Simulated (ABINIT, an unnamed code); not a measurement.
Computed results, one entry a study.

**TiO2 (Rutile): modes at Γ and the response to a field**

Symmetry: P4_2/mnm, No. 136, tetragonal system. Conventional cell: a = 4.545 Å, b = 4.545 Å, c = 2.918 Å, α = 90.00°, β = 90.00°, γ = 90.00°. Nearest to Ti lie 6 O at 1.93 to 1.95 Å. Nearest to O lie 3 Ti at 1.93 to 1.95 Å. Farther neighbours and most contacts between anions are not listed.

```xyz
6
Lattice="4.5448 0.0000 0.0000 0.0000 4.5448 0.0000 0.0000 0.0000 2.9176" Properties=species:S:1:pos:R:3 pbc="T T T"
Ti    0.0000    0.0000    0.0000
Ti    2.2724    2.2724    1.4588
O     1.3816    1.3816    0.0000
O     0.8908    3.6540    1.4588
O     3.1632    3.1632    0.0000
O     3.6540    0.8908    1.4588
```

```
method                                                                 : DFT LDA, scalar-relativistic, plane waves, PseudoDojo norm-conserving pseudopotentials
program                                                                : ABINIT 10.8.3
settings of one run                                                    : cutoff 38 Ha, 4×4×8 k-mesh, nonlocal form spherical harmonics, fixed occupations, q point (0, 0, 0), field response on, tolvrs 1.00e-10
notes                                                                  : These are harmonic frequencies at zero temperature: anharmonic shifts and linewidths and thermal expansion are left out.
space group after relaxation                                           : P4_2/mnm
volume per atom                                                        : 10.0 Å³
highest optical zone-centre mode (no LO-TO term)                       : 820.8 cm⁻¹
lowest optical zone-centre mode                                        : 102.1 cm⁻¹
highest mode moved by the LO-TO term                                   : 796.6 cm⁻¹
mean high-frequency dielectric constant                                : 7.84
largest Born charge in size (third of the trace)                       : 6.74 e
imaginary optical modes at the zone centre (no q mesh in this session) : none
```

At the LDA level the optical modes of TiO2 (Rutile) at the zone centre (no LO-TO term) run from 102 to 821 cm⁻¹. The base run prints -0.59 GPa, mostly the error of a finite basis; the relaxation, with a smoothed and higher cutoff, had brought the cell to rest.

Wall times in the study that this comes from, which may hold more runs than are used here (LDA, TiO2, 6 atoms), on shared hosts:

| program | run | k-mesh | cutoff | hardware | runs | wall time |
| --- | --- | --- | --- | --- | --- | --- |
| unnamed code | SCF | 4×4×6 | 1034 eV | 4 threads of Intel Xeon 6975P-C (Granite Rapids) | 1 | 0.96 s |
| unnamed code | cell relaxation | 4×4×6 | 1034 eV | 4 threads of Intel Xeon 6975P-C (Granite Rapids) | 1 | 4.2 s |
| unnamed code | cell relaxation | 4×4×8 | 1034 eV | 4 threads of Intel Xeon 6975P-C (Granite Rapids) | 1 | 6.6 s |

Each time is that of one step. Some steps read the files of earlier runs, which need not all be listed here.

[Host names and launcher messages were left out of these logs when they were recorded.]

[Logs are printed without paths, hosts, clocks, repeated set-up lines and the standing remarks that a program may print on its own settings, such as how far it seeks lower states.]

[Hosts, paths, dates, database ids (printed as entryN), source tags and the programs' standing remarks are cut or masked in the printed files.]
